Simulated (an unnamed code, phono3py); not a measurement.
Scattering channels in GaAs (F-43m), one at a time. The structure is cubic, space group F-43m (No. 216). The conventional cell has a = 5.603 Å, b = 5.603 Å, c = 5.603 Å, α = 90.00°, β = 90.00°, γ = 90.00°. Ga has 4 As at 2.43 Å nearest. Nearest to As lie 4 Ga at 2.43 Å. Farther neighbours are not listed. The calculation used DFT LDA, scalar-relativistic, plane waves, PAW; PAW set soft_1; phono3py on the unnamed code's force constants (and 1 further level or step) in the unnamed code and phono3py 4.10.0, with third order supercell 3×3×3, 6×6×6 supercell, pair cutoff 4.796 Å, dipole term on, q-mesh of the transport sums 19×19×19, isotopes natural, solver RTA, delta function tetrahedron in one of its runs. The κ at 300 K, RTA, natural isotopes, mesh 19×19×19 is 42.1 W/m/K. The κ at 300 K, RTA, pure, mesh 19×19×19 is 43.3 W/m/K and the κ at 300 K, LBTE, mesh 19×19×19 is 44.1 W/m/K. The κ at 300 K, with coherences, mesh 19×19×19 is 42.3 W/m/K. The κ at 300 K, no dipole term, mesh 19×19×19 is 42.6 W/m/K. On these constants κ of GaAs at 300 K is 42.1 W/(m K) in the base run, by relaxation time; smearing and coherences move that between 34.7 and 42.3. The full solution gives 44.1 W/(m K) (phono3py, mesh 19×19×19). On the same constants and mesh the unnamed code's figure, which includes its coherence part, and phono3py's, which doesn't, differ by up to 1.2 %; with phono3py's own coherence part added, which is defined differently, the largest difference is 0.46 %. The last step of the mesh series (23 to 29) moves κ at 300 K by +1.8 %, while the coarsest mesh gives 54 % of the densest value. A measured thermal conductivity near room temperature is 45 W/m/K (arXiv:1611.05714); the calculated 44.1 W/m/K differs by -2 %. Part of this agreement may be a cancellation, since four-phonon scattering and the shift of frequencies with temperature are both left out.

Measured cost of this study's runs, whether or not they are used above (LDA, GaAs, 2 atoms in the unit cell, third-order supercell 3×3×3), on shared hosts:

| program | run | k-mesh | cutoff | q-mesh | supercell | dense mesh | hardware | runs | wall time |
| --- | --- | --- | --- | --- | --- | --- | --- | --- | --- |
| phono3py | three-phonon scattering from given force constants | – | – | – | 6×6×6 | 19×19×19 | 8 threads of Intel Xeon 6975P-C (Granite Rapids) | 10 | 14 s to 3.3 min each |
| phono3py | three-phonon scattering from given force constants (altered settings) | – | – | – | 6×6×6 | 5×5×5 | 8 threads of Intel Xeon 6975P-C (Granite Rapids) | 1 | 1.4 s |
| phono3py | three-phonon scattering from given force constants (altered settings) | – | – | – | 6×6×6 | 7×7×7 | 8 threads of Intel Xeon 6975P-C (Granite Rapids) | 1 | 1.4 s |
| phono3py | three-phonon scattering from given force constants (altered settings) | – | – | – | 6×6×6 | 9×9×9 | 8 threads of Intel Xeon 6975P-C (Granite Rapids) | 1 | 1.6 s |
| phono3py | three-phonon scattering from given force constants | – | – | – | 6×6×6 | 13×13×13 | 8 threads of Intel Xeon 6975P-C (Granite Rapids) | 1 | 3.1 s |
| phono3py | three-phonon scattering from given force constants | – | – | – | 6×6×6 | 17×17×17 | 8 threads of Intel Xeon 6975P-C (Granite Rapids) | 1 | 9.8 s |
| phono3py | three-phonon scattering from given force constants | – | – | – | 6×6×6 | 23×23×23 | 8 threads of Intel Xeon 6975P-C (Granite Rapids) | 2 | 1.4 to 49 s each |
| phono3py | three-phonon scattering from given force constants | – | – | – | 6×6×6 | 29×29×29 | 8 threads of Intel Xeon 6975P-C (Granite Rapids) | 1 | 3.1 min |
| phono3py | three-phonon scattering from given force constants (altered settings) | – | – | – | 6×6×6 | 19×19×19 | 8 threads of Intel Xeon 6975P-C (Granite Rapids) | 1 | 14 s |
| phono3py | three-phonon scattering from given force constants (altered settings) | – | – | – | 6×6×6 | – | 8 threads of Intel Xeon 6975P-C (Granite Rapids) | 1 | 1.3 s |
| unnamed code | finite-displacement phonons and thermal conductivity | 12×12×12 | 420 eV | 6×6×6 | – | 19×19×19 | 1 × NVIDIA GB200 (shared by up to 2 runs) with 18 threads of Arm Neoverse V2 | 1 | 18 min |

Each time is that of one step. Some steps read the files of earlier runs, which need not all be listed here.

[Hosts, paths, dates, database ids (printed as entryN), source tags and the programs' standing remarks are cut or masked in the printed files.]

[A step with changed settings may run another functional than the one named; its input shows which.]
